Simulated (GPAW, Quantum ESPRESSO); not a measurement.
## O K-edge XANES of AlHO2 (delta-AlOOH, Pmn2_1)

Do two independent programs agree on the O K edge of AlHO2 (delta-AlOOH, Pmn2_1)? The same cell and functional are run with XSpectra and with GPAW.

Main program and level: Quantum ESPRESSO 7.5; core-hole supercells, plane-wave PAW LDA (first program; GPAW 26.7.0 follows as the second).

Report form: the programs' logs are mostly left out.

### 1. Set-up

It takes space group Pmn2_1 (No. 31, orthorhombic). Conventional cell: a = 2.832 Å, b = 4.224 Å, c = 4.712 Å, α = 90.00°, β = 90.00°, γ = 90.00°. Nearest to Al lie 6 O at 1.86 to 2.03 Å. O has 1 H at 1.05 Å and 3 Al at 1.96 to 2.03 Å nearest. Nearest to O lie 1 H at 1.50 Å and 3 Al at 1.86 to 1.88 Å. Nearest to H lie 1 O at 1.05 Å. Farther neighbours and most contacts between anions are not listed.

Structure file:

```cif
data_structure
_symmetry_space_group_name_H-M 'Pmn2_1'
_symmetry_Int_Tables_number 31
_cell_length_a 2.8320
_cell_length_b 4.2242
_cell_length_c 4.7125
_cell_angle_alpha 90.000
_cell_angle_beta 90.000
_cell_angle_gamma 90.000
_cell_volume 56.38
loop_
_atom_site_label
_atom_site_type_symbol
_atom_site_symmetry_multiplicity
_atom_site_Wyckoff_symbol
_atom_site_fract_x
_atom_site_fract_y
_atom_site_fract_z
_atom_site_occupancy
Al1 Al 2 a 0.50000 0.27490 0.50000 1
O1 O 2 a 0.50000 0.99920 0.85300 1
O2 O 2 a 0.50000 0.49870 0.15600 1
H1 H 2 a 0.50000 0.19980 0.98340 1
```

### 2. The field without a hole (Quantum ESPRESSO)

A plain self-consistent run shows whether there is a gap, which decides the set-up of the core-hole run.

scf.in reads:

```
&control
   calculation='scf', prefix='x', pseudo_dir='../pp', outdir='tmp', tprnfor=.true.
/
&system
   ibrav=0, nat=8, ntyp=4, nbnd=20
   ecutwfc=50, ecutrho=360
   occupations='smearing', smearing='mv', degauss=0.015
/
&electrons
   conv_thr=8.0e-08, electron_maxstep=120
   mixing_beta=0.5
/
ATOMIC_SPECIES
Al 1.0 Al.lda-nl-kjpaw.UPF
O3 1.0 O.lda-n-kjpaw.UPF
O 1.0 O.lda-n-kjpaw.UPF
H 1.0 H.lda-n-kjpaw.UPF
CELL_PARAMETERS angstrom
  2.83203000 0.00000000 0.00000000
  0.00000000 4.22417000 0.00000000
  0.00000000 0.00000000 4.71247000
ATOMIC_POSITIONS crystal
Al   0.50000000 0.27490000 0.50000000
Al   0.00000000 0.72510000 0.00000000
O3   0.50000000 0.99920000 0.85300000
O    0.00000000 0.00080000 0.35300000
O    0.50000000 0.49870000 0.15600000
O    0.00000000 0.50130000 0.65600000
H    0.50000000 0.19980000 0.98340000
H    0.00000000 0.80020000 0.48340000
K_POINTS automatic
9 6 6 0 0 0
```

Al.lda-nl-kjpaw.ld1.in reads:

```
&input
   title='Al', zed=13., rel=1, iswitch=3, dft='PZ',
   config='[Ne] 3s2 3p1 3d-1'
/
&inputp
   file_pseudopw='Al.lda-nl-kjpaw.UPF', author='',
   lpaw=.true.,
   pseudotype=3,
   lloc=2,
   which_augfun='PSQ',
   rmatch_augfun_nc=.true.,
   nlcc=.true.,
   new_core_ps=.true.,
   rcore=1.8,
   tm=.true.,
   lgipaw_reconstruction=.true., use_paw_as_gipaw=.true.
/
5
3S  1  0  2.00  0.00  1.50  1.90  0.0
3S  1  0  0.00  6.00  1.50  1.90  0.0
3P  2  1  1.00  0.00  1.50  1.90  0.0
3P  2  1  0.00  3.50  1.50  1.90  0.0
3D  3  2  0.00  1.00  1.90  1.90  0.0
```

O.lda-n-kjpaw.ld1.in reads:

```
&input
   title='O', zed=8., rel=1, iswitch=3, dft='PZ',
   config='[He] 2s2 2p4'
/
&inputp
   file_pseudopw='O.lda-n-kjpaw.UPF', author='',
   lpaw=.true.,
   pseudotype=3,
   lloc=-1,
   rcloc=1.1,
   which_augfun='PSQ',
   rmatch_augfun_nc=.true.,
   nlcc=.true.,
   new_core_ps=.true.,
   rcore=0.7,
   tm=.true.,
   lgipaw_reconstruction=.true., use_paw_as_gipaw=.true.
/
4
2S  1  0  2.00  0.00  1.00  1.30  0.0
2S  1  0  0.00  1.00  1.00  1.30  0.0
2P  2  1  4.00  0.00  0.90  1.35  0.0
2P  2  1  0.00  0.05  0.90  1.35  0.0
```

H.lda-n-kjpaw.ld1.in reads:

```
&input
   title='H', zed=1., rel=1, iswitch=3, dft='PZ',
   config='1s1 2p-2'
/
&inputp
   file_pseudopw='H.lda-n-kjpaw.UPF', author='',
   lpaw=.true.,
   pseudotype=3,
   lloc=1,
   which_augfun='PSQ',
   rmatch_augfun_nc=.true.,
   tm=.true.,
   lgipaw_reconstruction=.true., use_paw_as_gipaw=.true.
/
3
1S  1  0  1.00  0.00  0.80  1.00  0.0
1S  1  0  0.00  0.05  0.80  1.00  0.0
2P  2  1 -1.00  0.05  0.75  0.75  0.0
```

On the command line:

```
$ OMP_NUM_THREADS=1 mpirun --oversubscribe --bind-to none -np 4 pw.x -nk 4 -in scf.in > scf.out
```

Run time: 27 s. Hardware: 4 MPI ranks of Arm Neoverse V2, shared host; peak memory 0.09 GiB; 1.8 min of CPU time.

Absorbing atoms carry a label of their own (element plus a letter or digit), as the spectrum program needs them as separate species.

The mesh shows a gap of 5.95 eV, so the hole is first treated in a charged cell, without the excited electron.

### 3. Spectrum without a core hole, O atom 3 (Quantum ESPRESSO)

Without a hole the spectrum is the empty density of states of the right symmetry on the absorber, weighted by matrix elements. It needs only the small cell and serves as the baseline.

The absorber has 1 H at 1.05 Å, 2 Al at 1.96 Å and 1 Al at 2.03 Å (distorted tetrahedral, site symmetry m).

xspectra.in reads:

```
&input_xspectra
   calculation='xanes_dipole', edge='K'
   prefix='x', outdir='tmp', xiabs=2, xe0=9.3934
   xonly_plot=.false., x_save_file='xanes.sav'
   xniter=3000, xcheck_conv=20, xerror=0.005
   xcoordcrys=.false., xepsilon(1)=1, xepsilon(2)=0, xepsilon(3)=0
/
&plot
   xnepoint=413, xemin=-10, xemax=45, terminator=.true., cut_occ_states=.true.
   xgamma=0.4
/
&pseudos
   filecore='../O.wfc'
/
&cut_occ
   cut_desmooth=0.1, cut_stepl=0.05, cut_stepu=0.05, cut_ierror=1e-5
/
8 5 5 0 0 0
```

On the command line:

```
$ OMP_NUM_THREADS=1 mpirun --oversubscribe --bind-to none -np 4 xspectra.x -nk 4 -in xspectra.in > xspectra.out
```

Run time: 67 s. Hardware: 4 MPI ranks; peak memory 0.07 GiB; 4.5 min of CPU time.

The O K spectrum, O atom 3, no core hole (energy from the lowest empty level; intensity scaled to a mean of 1 over the first 20 eV; the points at xe0, where the cut of filled states can leave a spike, are interpolated; polarised curves are means over the symmetry-equivalent atoms):

```tsv
E (eV)	isotropic	ε ∥ x	ε ∥ y	ε ∥ z
-2.0	0.03	0.03	0.03	0.03
-1.5	0.04	0.04	0.04	0.04
-1.0	0.05	0.05	0.04	0.05
-0.5	0.05	0.06	0.05	0.06
0.0	0.07	0.07	0.06	0.07
0.5	0.10	0.10	0.09	0.10
1.0	0.15	0.15	0.13	0.15
1.5	0.20	0.22	0.18	0.21
2.0	0.31	0.33	0.25	0.34
2.5	0.49	0.55	0.39	0.52
3.0	0.71	0.78	0.57	0.78
3.5	1.04	1.25	0.81	1.05
4.0	1.20	1.39	1.02	1.19
4.5	1.41	1.69	1.34	1.20
5.0	1.44	1.74	1.32	1.27
5.5	1.46	1.68	1.30	1.41
6.0	1.54	1.52	1.36	1.72
6.5	1.73	1.57	1.55	2.07
7.0	2.39	2.30	2.05	2.82
7.5	2.59	2.56	2.28	2.92
8.0	2.79	2.09	3.26	3.01
8.5	3.15	1.96	4.35	3.14
9.0	2.64	1.69	4.05	2.19
9.5	2.18	1.47	3.45	1.61
10.0	1.72	1.12	2.66	1.37
10.5	1.24	0.79	1.67	1.25
11.0	0.89	0.65	1.00	1.02
11.5	0.56	0.46	0.58	0.64
12.0	0.42	0.41	0.39	0.45
12.5	0.44	0.54	0.34	0.45
13.0	0.50	0.73	0.32	0.45
13.5	0.55	0.90	0.30	0.45
14.0	0.51	0.79	0.28	0.45
14.5	0.45	0.58	0.32	0.45
15.0	0.48	0.52	0.38	0.55
15.5	0.48	0.43	0.46	0.54
16.0	0.50	0.42	0.54	0.52
16.5	0.47	0.42	0.52	0.47
17.0	0.46	0.37	0.53	0.48
17.5	0.54	0.43	0.63	0.56
18.0	0.53	0.44	0.61	0.52
18.5	0.47	0.43	0.53	0.45
19.0	0.46	0.43	0.52	0.44
19.5	0.53	0.49	0.59	0.52
20.0	0.52	0.52	0.52	0.53
20.5	0.52	0.55	0.49	0.51
21.0	0.51	0.53	0.46	0.54
21.5	0.56	0.60	0.52	0.58
22.0	0.70	0.71	0.75	0.65
22.5	0.73	0.84	0.77	0.59
23.0	0.60	0.68	0.62	0.52
23.5	0.52	0.57	0.49	0.50
24.0	0.42	0.49	0.39	0.38
24.5	0.37	0.42	0.35	0.34
25.0	0.38	0.42	0.37	0.34
25.5	0.41	0.47	0.38	0.36
26.0	0.41	0.51	0.33	0.39
26.5	0.37	0.45	0.30	0.36
27.0	0.41	0.49	0.35	0.38
27.5	0.44	0.56	0.37	0.40
28.0	0.39	0.48	0.32	0.36
28.5	0.36	0.43	0.30	0.34
29.0	0.37	0.42	0.31	0.38
29.5	0.41	0.48	0.33	0.40
30.0	0.44	0.54	0.37	0.41
30.5	0.51	0.69	0.39	0.45
31.0	0.54	0.69	0.43	0.51
31.5	0.56	0.72	0.42	0.54
32.0	0.55	0.69	0.44	0.51
```

Main maxima below 24 eV (height): 8.4 eV (3.16), 13.6 eV (0.56), 17.6 eV (0.55) and 22.3 eV (0.75). A K edge sees empty p states on the absorber.

### 4. Another broadening

The final state's lifetime shortens with energy, so measured features broaden above the edge; the saved Lanczos coefficients are redrawn with a width that grows.

xspectra_plot.in reads:

```
&input_xspectra
   calculation='xanes_dipole', edge='K'
   prefix='x', outdir='tmp', xiabs=2, xe0=9.3934
   xonly_plot=.true., x_save_file='xanes.sav'
   xniter=3000, xcheck_conv=20, xerror=0.005
   xcoordcrys=.false., xepsilon(1)=1, xepsilon(2)=0, xepsilon(3)=0
/
&plot
   xnepoint=413, xemin=-10, xemax=45, terminator=.true., cut_occ_states=.true.
   gamma_mode='variable', gamma_energy(1)=4, gamma_energy(2)=25, gamma_value(1)=0.3, gamma_value(2)=2.5
/
&pseudos
   filecore='../O.wfc'
/
&cut_occ
   cut_desmooth=0.1, cut_stepl=0.05, cut_stepu=0.05, cut_ierror=1e-5
/
8 5 5 0 0 0
```

On the command line:

```
$ OMP_NUM_THREADS=1 xspectra.x -in xspectra_plot.in > xspectra_plot.out
```

Wall time 6.7 s (1 MPI rank); peak memory 0.04 GiB.

With a Lorentzian half width 0.3 eV up to 4 eV, rising linearly to 2.5 eV at 25 eV (counted from xe0, 3.0 eV below the zero used here), the maxima are 8.3 eV (2.39).

### 5. Supercell without a hole, the energy reference (Quantum ESPRESSO)

The photon energy needs a difference of total energies, so the cell and mesh of the coming hole run are first run without a hole.

scf.in reads:

```
&control
   calculation='scf', prefix='x', pseudo_dir='../pp', outdir='tmp', tprnfor=.true.
/
&system
   ibrav=0, nat=16, ntyp=3, nbnd=36
   ecutwfc=50, ecutrho=360
   occupations='fixed'
/
&electrons
   conv_thr=1.6e-07, electron_maxstep=120
   mixing_beta=0.5
/
ATOMIC_SPECIES
Al 1.0 Al.lda-nl-kjpaw.UPF
O 1.0 O.lda-n-kjpaw.UPF
H 1.0 H.lda-n-kjpaw.UPF
CELL_PARAMETERS angstrom
  -2.83203000 4.22417000 0.00000000
  -2.83203000 -4.22417000 0.00000000
  2.83203000 0.00000000 4.71247000
ATOMIC_POSITIONS crystal
Al   0.13745000 0.86255000 0.50000000
Al   0.63745000 0.36255000 0.50000000
Al   0.36255000 0.63745000 0.00000000
Al   0.86255000 0.13745000 0.00000000
O    0.67610000 0.67690000 0.85300000
O    0.17610000 0.17690000 0.85300000
O    0.17690000 0.17610000 0.35300000
O    0.67690000 0.67610000 0.35300000
O    0.07735000 0.57865000 0.15600000
O    0.57735000 0.07865000 0.15600000
O    0.57865000 0.07735000 0.65600000
O    0.07865000 0.57735000 0.65600000
H    0.34160000 0.14180000 0.98340000
H    0.84160000 0.64180000 0.98340000
H    0.64180000 0.84160000 0.48340000
H    0.14180000 0.34160000 0.48340000
K_POINTS automatic
4 4 4 0 0 0
```

On the command line:

```
$ OMP_NUM_THREADS=1 mpirun --oversubscribe --bind-to none -np 4 pw.x -nk 4 -in scf.in > scf.out
```

It took 45 s on 4 MPI ranks; peak memory 0.13 GiB; 3 min of CPU time.

Reference energy: -42702.184 eV with the cores included.

### 6. The atom with a core hole (Quantum ESPRESSO)

The frozen core must hold the hole, so the absorber gets a data set of its own.

O.lda-n-kjpaw-1sch.ld1.in reads:

```
&input
   title='O', zed=8., rel=1, iswitch=3, dft='PZ',
   config='1s1 2s2 2p5'
/
&inputp
   file_pseudopw='O.lda-n-kjpaw-1sch.UPF', author='',
   lpaw=.true.,
   pseudotype=3,
   lloc=-1,
   rcloc=1.1,
   which_augfun='PSQ',
   rmatch_augfun_nc=.true.,
   nlcc=.true.,
   new_core_ps=.true.,
   rcore=0.7,
   tm=.true.,
   zval=7,
   lgipaw_reconstruction=.true., use_paw_as_gipaw=.true.
/
4
2S  1  0  2.00  0.00  1.00  1.30  0.0
2S  1  0  0.00  1.00  1.00  1.30  0.0
2P  2  1  5.00  0.00  0.90  1.35  0.0
2P  2  1  0.00  0.05  0.90  1.35  0.0
```

On the command line:

```
$ ld1.x < O.lda-n-kjpaw-1sch.ld1.in > O.lda-n-kjpaw-1sch.ld1.out
```

It took 0.61 s on 1 MPI rank; peak memory 0.12 GiB.

Removing the core electron and adding it to the valence shell costs the free atom 530.6 eV.

### 7. Supercell with FCH, O atom 3 (Quantum ESPRESSO)

The holes are 5.1 Å apart. The excited electron is left out and a uniform background balances the charge.

Changes to scf.in since step 5:

```diff
@@ -4,5 +4,6 @@
 &system
-   ibrav=0, nat=16, ntyp=3, nbnd=36
+   ibrav=0, nat=16, ntyp=4, nbnd=36
    ecutwfc=50, ecutrho=360
    occupations='fixed'
+   tot_charge=1
 /
@@ -14,2 +15,3 @@
 Al 1.0 Al.lda-nl-kjpaw.UPF
+O0 1.0 O.lda-n-kjpaw-1sch.UPF
 O 1.0 O.lda-n-kjpaw.UPF
@@ -25,3 +27,3 @@
 Al   0.86255000 0.13745000 0.00000000
-O    0.67610000 0.67690000 0.85300000
+O0   0.67610000 0.67690000 0.85300000
 O    0.17610000 0.17690000 0.85300000
```

On the command line:

```
$ OMP_NUM_THREADS=1 mpirun --oversubscribe --bind-to none -np 4 pw.x -nk 4 -in scf.in > scf.out
```

Wall time 50 s (4 MPI ranks); peak memory 0.13 GiB.

Energy with the hole: -42175.932 eV, cores included.

### 8. Spectrum with FCH, O atom 3 (Quantum ESPRESSO)

The Lanczos recursion gives the spectrum without computing empty bands; each polarisation needs a run of its own on the full k mesh. xe0 is set between filled and empty states, and states below it are cut. The file of filecore holds the core orbital, taken from the hole-free data set.

Changes to xspectra.in since step 3:

```diff
@@ -2,3 +2,3 @@
    calculation='xanes_dipole', edge='K'
-   prefix='x', outdir='tmp', xiabs=2, xe0=9.3934
+   prefix='x', outdir='tmp', xiabs=2, xe0=9.2172
    xonly_plot=.false., x_save_file='xanes.sav'
@@ -17,2 +17,2 @@
 /
-8 5 5 0 0 0
+5 5 5 0 0 0
```

xspectra_1.in, as its differences from xspectra.in of step 8:

```diff
@@ -5,3 +5,3 @@
    xniter=3000, xcheck_conv=20, xerror=0.005
-   xcoordcrys=.false., xepsilon(1)=1, xepsilon(2)=0, xepsilon(3)=0
+   xcoordcrys=.false., xepsilon(1)=0, xepsilon(2)=1, xepsilon(3)=0
 /
```

xspectra_2.in, as its differences from xspectra_1.in of step 8:

```diff
@@ -5,3 +5,3 @@
    xniter=3000, xcheck_conv=20, xerror=0.005
-   xcoordcrys=.false., xepsilon(1)=0, xepsilon(2)=1, xepsilon(3)=0
+   xcoordcrys=.false., xepsilon(1)=0, xepsilon(2)=0, xepsilon(3)=1
 /
```

On the command line:

```
$ OMP_NUM_THREADS=1 mpirun --oversubscribe --bind-to none -np 4 xspectra.x -nk 4 -in xspectra.in > xspectra.out
```

The job ended after 2.6 min (4 MPI ranks; peak memory 0.1 GiB; 11 min of CPU time).

The O K spectrum, O atom 3, full core hole (charged cell) (energy from the lowest empty level; intensity scaled to a mean of 1 over the first 20 eV; the points at xe0, where the cut of filled states can leave a spike, are interpolated; polarised curves are means over the symmetry-equivalent atoms):

```tsv
E (eV)	isotropic	ε ∥ x	ε ∥ y	ε ∥ z
-2.0	0.05	0.05	0.05	0.05
-1.5	0.06	0.05	0.06	0.06
-1.0	0.07	0.06	0.08	0.07
-0.5	0.09	0.08	0.10	0.09
0.0	0.12	0.11	0.12	0.13
0.5	0.18	0.17	0.18	0.20
1.0	0.27	0.25	0.26	0.30
1.5	0.44	0.42	0.40	0.50
2.0	0.65	0.59	0.60	0.76
2.5	1.03	0.92	0.96	1.21
3.0	1.91	1.80	1.78	2.16
3.5	2.86	2.78	2.96	2.85
4.0	3.53	3.12	4.33	3.14
4.5	2.91	2.44	3.86	2.42
5.0	2.09	1.74	2.41	2.13
5.5	1.90	1.57	1.99	2.14
6.0	1.95	1.43	2.17	2.25
6.5	2.19	1.48	2.75	2.35
7.0	2.55	2.04	3.00	2.61
7.5	2.39	2.22	2.70	2.27
8.0	1.67	1.40	2.20	1.40
8.5	1.31	0.96	1.83	1.14
9.0	1.00	0.84	1.28	0.89
9.5	0.75	0.72	0.90	0.62
10.0	0.64	0.63	0.72	0.56
10.5	0.56	0.52	0.59	0.57
11.0	0.47	0.43	0.45	0.52
11.5	0.38	0.37	0.31	0.47
12.0	0.28	0.30	0.21	0.34
12.5	0.23	0.29	0.17	0.25
13.0	0.27	0.40	0.17	0.26
13.5	0.33	0.55	0.17	0.28
14.0	0.38	0.66	0.18	0.30
14.5	0.36	0.56	0.20	0.32
15.0	0.35	0.44	0.24	0.37
15.5	0.38	0.41	0.30	0.42
16.0	0.39	0.38	0.37	0.42
16.5	0.41	0.37	0.45	0.41
17.0	0.41	0.36	0.46	0.41
17.5	0.41	0.35	0.46	0.42
18.0	0.47	0.37	0.55	0.48
18.5	0.47	0.40	0.54	0.48
19.0	0.45	0.45	0.48	0.41
19.5	0.45	0.48	0.47	0.40
20.0	0.52	0.57	0.52	0.48
20.5	0.51	0.56	0.49	0.48
21.0	0.50	0.54	0.47	0.50
21.5	0.50	0.55	0.45	0.51
22.0	0.58	0.63	0.53	0.58
22.5	0.66	0.72	0.65	0.60
23.0	0.61	0.73	0.60	0.50
23.5	0.51	0.61	0.48	0.43
24.0	0.42	0.50	0.37	0.39
24.5	0.38	0.46	0.31	0.37
25.0	0.38	0.49	0.31	0.35
25.5	0.41	0.49	0.34	0.39
26.0	0.40	0.47	0.34	0.39
26.5	0.41	0.49	0.33	0.39
27.0	0.44	0.55	0.34	0.44
27.5	0.47	0.58	0.35	0.48
28.0	0.45	0.54	0.37	0.44
28.5	0.44	0.49	0.39	0.43
29.0	0.41	0.47	0.36	0.41
29.5	0.42	0.47	0.36	0.44
30.0	0.50	0.57	0.42	0.51
30.5	0.59	0.74	0.49	0.55
31.0	0.61	0.79	0.48	0.56
31.5	0.59	0.71	0.49	0.57
32.0	0.57	0.66	0.48	0.56
```

Main maxima below 24 eV (height): 4.1 eV (3.55), 7.1 eV (2.62) and 22.5 eV (0.66). 

The hole costs E(hole) − E(ground) = 526.25 eV, and the lowest empty level of the hole cell lies at 11.82 eV, which puts the zero at 538.08 eV. One term is added: -8.83 eV, since the hole is spin-paired here and a spin-polarised one costs that much less in the free atom (computed apart). The photon energy is then 529.25 eV. The functional and the charged cell's background leave an error in such absolute values: in the free atom LDA prices this hole 4.1 eV below PBE (computed apart), and PBE is itself good to a few eV.

### 9. Another broadening

Changes to xspectra_plot.in since step 4:

```diff
@@ -2,3 +2,3 @@
    calculation='xanes_dipole', edge='K'
-   prefix='x', outdir='tmp', xiabs=2, xe0=9.3934
+   prefix='x', outdir='tmp', xiabs=2, xe0=9.2172
    xonly_plot=.true., x_save_file='xanes.sav'
@@ -17,2 +17,2 @@
 /
-8 5 5 0 0 0
+5 5 5 0 0 0
```

On the command line:

```
$ OMP_NUM_THREADS=1 xspectra.x -in xspectra_plot.in > xspectra_plot.out
```

Elapsed: 5.1 s, on 1 MPI rank; peak memory 0.05 GiB.

With a Lorentzian half width 0.3 eV up to 4 eV, rising linearly to 2.5 eV at 25 eV (counted from xe0, 2.6 eV below the zero used here), the maxima are 3.9 eV (3.10) and 6.9 eV (2.09).

### 10. Supercell with XCH, O atom 3 (Quantum ESPRESSO)

The holes are 5.1 Å apart. The excited electron is kept in the cell, where it fills the lowest empty states and screens the hole.

Changed against the first core-hole run: core hole to XCH.

Changes to scf.in since step 7:

```diff
@@ -4,6 +4,5 @@
 &system
-   ibrav=0, nat=16, ntyp=4, nbnd=36
+   ibrav=0, nat=16, ntyp=4, nbnd=40
    ecutwfc=50, ecutrho=360
-   occupations='fixed'
-   tot_charge=1
+   occupations='smearing', smearing='gaussian', degauss=0.003
 /
```

On the command line:

```
$ OMP_NUM_THREADS=1 mpirun --oversubscribe --bind-to none -np 4 pw.x -nk 4 -in scf.in > scf.out
```

Elapsed: 40 s, on 4 MPI ranks; peak memory 0.13 GiB; 2.7 min of CPU time.

Energy with the hole: -42162.583 eV, cores included.

### 11. Excitation energy, O atom 3 (Quantum ESPRESSO)

With the excited electron kept in the cell the system stays neutral, and the energy difference is an excitation energy by itself. In a small cell that electron takes up a good share of the lowest empty band, or all of one, which shifts the value from the true onset.

The total-energy difference is 539.60 eV. With the free-atom term of -8.83 eV for this edge, the photon energy is 530.77 eV.

### 12. The field without a hole (GPAW)

The second program starts from its own ground state, on the same cell and functional.

scf.py reads:

```python
import numpy as np
from ase import Atoms
from ase.parallel import parprint, paropen
from gpaw import GPAW, PW, FermiDirac, Mixer, MixerDif, setup_paths
from gpaw.test import gen
setup_paths.insert(0, '.')
gen('O', name='nch1s', xcname='LDA', corehole=(1, 0, 0), write_xml=True)
from gpaw.mpi import world
world.barrier()

atoms = Atoms('Al2O4H2',
    cell=[[2.83203, 0, 0],
     [0, 4.22417, 0],
     [0, 0, 4.71247]],
    scaled_positions=[[0.5, 0.2749, 0.5],
     [0, 0.7251, 0],
     [0.5, 0.9992, 0.853],
     [0, 0.0008, 0.353],
     [0.5, 0.4987, 0.156],
     [0, 0.5013, 0.656],
     [0.5, 0.1998, 0.9834],
     [0, 0.8002, 0.4834]],
    pbc=True)
atoms.calc = calc = GPAW(legacy_gpaw=True, mode=PW(500), xc='LDA', setups={2: 'nch1s'},
    kpts={'size': (9, 6, 5), 'gamma': True}, occupations=FermiDirac(0.05),
    charge=0, mixer=Mixer(0.1, 5, 50), maxiter=150,
    convergence={'density': 0.0001}, txt='scf.txt')
energy = atoms.get_potential_energy() + calc.get_reference_energy()
ef = calc.get_fermi_level()
out = dict(energy=energy, fermi=ef, forces=atoms.get_forces().tolist())
parprint(f'all-electron energy {energy:.4f} eV, Fermi level {ef:.4f} eV')
ev = np.array([[calc.get_eigenvalues(k, s) for k in range(len(calc.get_ibz_k_points()))] for s in range(calc.get_number_of_spins())])
out['homo'], out['lumo'], out['counts'] = ev[ev < ef].max(), ev[ev > ef].min(), sorted(set((ev < ef).sum((0, 2)).tolist()))
out['filled'] = (ev[:, 0] < ef).sum(1).tolist()
import json
with paropen('out.json', 'w') as f:
    json.dump(out, f)
```

On the command line:

```
$ OMP_NUM_THREADS=1 mpirun -n 4 gpaw python scf.py
```

The mesh shows a gap of 5.91 eV, so the hole is first treated in a charged cell, without the excited electron.

[end of part 1 of 2]

[Logs are printed without paths, hosts, clocks, repeated set-up lines and the standing remarks that a program may print on its own settings, such as how far it seeks lower states.]

[Hosts, paths, dates, database ids (printed as entryN), source tags and the programs' standing remarks are cut or masked in the printed files.]

[Lists of maxima count a maximum above −3 eV only where it reaches 4 % of the highest in the window and stands out from its surroundings by 2 % of it (1.5 % where it reaches 55 %); shoulders and weaker maxima are passed over, and of the rest the first, up to two pre-edge ones and the few strongest are named.]
